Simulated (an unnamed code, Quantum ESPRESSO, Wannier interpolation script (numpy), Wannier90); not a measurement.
# Do two codes agree on the Hall response of PdPt?, part 2 of 2

The same cell of PdPt goes through two programs. Which numbers are robust?

unnamed code, and Quantum ESPRESSO with Wannier90; PBE, plane waves, spinors with spin–orbit coupling; Wannier interpolation.

So far. Step 4 (Berry-phase sums): On the meshes from coarse to fine the spin Hall component z:xy at 300 K reads 2114, 2164 and 2222 (hbar/e) S/cm. The last step changes it by about 3 %, in the same direction as the step before and not much less, so it is still drifting. Step 5 (SCF on spinors, Quantum ESPRESSO): The run, held to time reversal, converged; its Fermi energy lies at 21.37 eV on this program's zero.

In doubt: a PseudoDojo file used here is known to give poor structures and forces (step 9), which bears on pressures, cells, forces and phonons.

### 9. Sums over the zone

Level of this step: Wannier interpolation of PBE plane-wave DFT on spinors with spin-orbit coupling, PseudoDojo norm-conserving fully relativistic potentials; rigid bands, intrinsic parts (Wannier interpolation script (numpy)).

The same sums are made on Wannier90's model.

A script takes Wannier90's subspace and gauge as they are, with no iterations of its own, and reads the exact spin matrices. Pairs of states closer than 0.02 eV are damped in the spin and orbital sums (the key broadening serves the optics alone). Meshes are rounded to multiples of the Wannier mesh, and the results are averaged over the point group, which imposes its zeros and equalities. The key l_leaves_out drops the listed p shells from the orbital operator. 

berry.in reads:

```
seed = w
model = wannier90
reduce_mesh = true
fermi_energy = 21.37107
temperature = 300
threads = 2
electrons = 20
meshes = 18 18 18  36 36 36  54 54 54
outer_window = 12.25 64.24
frozen_window = 12.25 24.37
l_leaves_out = 2 5  # p shells of the metals
broadening = 0.05
```

Command:

```bash
$ python berry.py berry.in
```

The program printed:

```text
Wannier interpolation of Berry-phase quantities

 bands 74, functions 36, k-points 216 (6 6 6), neighbours 8
 states in the outer window: 66 to 72; frozen: 20 to 24
 subspace: Omega_I = 27.5717 A^2 [...]; least singular value of the projections 1.36e-01; [...]; share on the trial orbitals 0.9943
 total spread 35.8320 A^2
   n      centre (A)                     spread (A^2)
   1   -0.4630    0.4524    0.3254     1.1397
   2   -0.6511   -0.1421   -0.2651     1.1474
   3   -0.1809    0.1409   -0.6761     1.1755
   4    0.3098    0.3048   -0.5674     1.1720
   5    0.6758    0.2012    0.1853     1.1324
   6    0.0064    0.5039    0.5172     1.2000
[...]
sums are averaged over 24 operations of the point group (12 with time reversal)
 Fermi level of the model for 20 electrons at 300 K: 21.3734 eV (+2 meV from the typed one)
 model ready after 12 s

 anomalous Hall conductivity at the Fermi level (S/cm)
   mesh            T = 0: yz          zx          xy    |  T: yz          zx          xy       seconds   points summed
   18   18   18          0.0         0.0         0.0  |         0.0         0.0         0.0       7.6      5832
   36   36   36          0.0         0.0         0.0  |         0.0         0.0         0.0       8.9      6912
   54   54   54          0.0         0.0         0.0  |         0.0         0.0         0.0      23.2     18360
 mesh 18 18 18: spin Hall z:xy x:yz y:zx    2104.0    1872.3    1692.8; orbital    1210.5     905.3     307.0; Nernst   0.000   0.000   0.000
 mesh 36 36 36: spin Hall z:xy x:yz y:zx    2161.4    1904.7    1817.6; orbital    1119.6     991.5     229.4; Nernst   0.000   0.000   0.000
 mesh 54 54 54: spin Hall z:xy x:yz y:zx    2222.4    1913.9    1754.0; orbital    1151.2     923.1     304.9; Nernst   0.000   0.000   0.000
 largest part removed by the averaging on the shifted mesh 18 18 18 (noise of model and mesh): ahc 9, shc 69, ohc 78

 at the Fermi level, T = 300 K: states below 19.994, density of states 3.458 /eV a cell
[...]
plasma energies xx yy zz (eV):    6.911    6.911    5.839
[...]
spin Hall conductivity ((hbar/e) S/cm); rows current, columns field
   x       -96.5        0.0        0.0
             0.0       96.5     1913.9
             0.0    -1754.0        0.0
   y         0.0       96.5    -1913.9
            96.5        0.0        0.0
          1754.0        0.0        0.0
   z         0.0     2222.4        0.0
         -2222.4        0.0        0.0
             0.0        0.0        0.0
 orbital (atom-centred) Hall conductivity ((hbar/e) S/cm); rows current, columns field
   x       -67.9        0.0        0.0
             0.0       67.9      923.1
             0.0     -304.9        0.0
   y         0.0       67.9     -923.1
            67.9        0.0        0.0
           304.9        0.0        0.0
   z         0.0     1151.2        0.0
         -1151.2        0.0        0.0
             0.0        0.0        0.0
[...]
done after 51 s
```

Wall time 52 s (2 threads of Arm Neoverse V2, shared host); peak memory 0.74 GiB.

The model follows the run's bands within 1.5 eV of the Fermi energy to 3.5 meV r.m.s. and 22 meV at worst, inside the 50 and 400 meV that were set as limits.

On the meshes from coarse to fine the spin Hall component z:xy at 300 K reads 2104, 2161 and 2222 (hbar/e) S/cm. The last step changes it by about 3 %, in the same direction as the step before and not much less, so it is still drifting.

### 10. Side by side

Potentials: PAW in the unnamed code, norm-conserving in Quantum ESPRESSO. Cutoffs 420 and 966 eV, self-consistent meshes 9×9×9 and 9×9×9, smearing 0.05 and 0.05 eV.

| quantity | unnamed code | Quantum ESPRESSO |
| --- | --- | --- |
| spin Hall conductivity ((hbar/e) S/cm) | 2222 | 2222 |
| miss along the path near the Fermi energy, r.m.s. (eV) | 0.002656 | 0.0035 |

The runs together, line z:xy. The spin Hall conductivity, z:xy by shift of the Fermi energy, zero at the neutral filling; values in (hbar/e) S/cm:

```csv
shift of the Fermi energy (eV),unnamed code,Quantum ESPRESSO
-1.50,-221,-219
-1.35,-386,-390
-1.20,63.5,46.2
-1.05,234,217
-0.95,319,309
-0.80,515,511
-0.65,727,738
-0.50,1034,1041
-0.35,1722,1680
-0.20,2230,2201
-0.05,2284,2276
0.00,2222,2222
0.05,2141,2150
0.20,1835,1895
0.35,1459,1495
0.50,1205,1220
0.65,988,999
0.80,799,805
0.95,644,646
1.05,575,580
1.20,500,495
1.35,427,427
1.50,378,374
```

### 11. A check by hand

The volume an atom is 15.12 Å³, and its cube root, d = 2.47 Å, serves as a length scale. One conductance quantum over that length gives (e²/h)/d = 3.874×10⁻⁵ S / 2.47×10⁻⁸ cm = 1568 S/cm. The computed 2222 (ħ/e) × S/cm is 1.42 of that. For a sample with a resistivity of 50 μΩ cm (σ = 2×10⁴ S/cm, a value assumed for the example) the spin Hall angle, θ = (2e/ħ) σ_s/σ, would be 2 × 2222/20000 = 22 %; authors who leave out the factor 2 quote half of that.

### 12. What came out

| Property | Result |
| --- | --- |
| spin Hall conductivity, the unnamed code | 2222 (hbar/e) S/cm |
| spin Hall conductivity, Quantum ESPRESSO | 2222 (hbar/e) S/cm |

In words: The spin Hall conductivities, 2222 and 2222, differ by 0 % of the larger, which lies inside the last mesh step of the sums (61), so no difference between the programs is shown. Along the transition series the intrinsic spin Hall conductivity tends to be negative up to about seven s and d electrons an atom and positive beyond, following the sign of L·S. This crystal has 10, and its sign follows the trend. Over the scan the two curves (z:xy) lie furthest apart at a shift of 0.20 eV (1835 against 1895), which is 2.6 % of the larger curve's peak. Both models are summed by one script on like meshes, so this tests the states and the Wannier functions, not the sum. The spin operators differ too: projected for the unnamed code, exact for Quantum ESPRESSO. postw90, at 0 K, on coarse meshes and at the typed Fermi energy, gives a spin Hall component z:xy of 2188 on 14×14×14; sums at 0 K on such meshes scatter, so these are rough checks. The orbital Hall values in the logs, 1174 and 1151, use the same shells but different trial orbitals. Only the intrinsic part is computed; wherever there are carriers, scattering adds side-jump and skew parts of either sign. The cell comes from a database of computed structures and need not be a phase that has been made.

[Logs and program files are shortened in this print: banners, set-up blocks, solver, clock and traceback lines can be left out without a mark of their own.]

[Logs are printed without paths, hosts, clocks, repeated set-up lines and the standing remarks that a program may print on its own settings, such as how far it seeks lower states.]

[Hosts, paths, dates, database ids (printed as entryN), source tags and the programs' standing remarks are cut or masked in the printed files.]

[Where a cell is said to come from a database of computed structures, the database is the Materials Project.]

[Lattice constants of own cells that a recipe calls measured were typed without a cited source.]

[This study's Quantum ESPRESSO runs used version 7.5.]
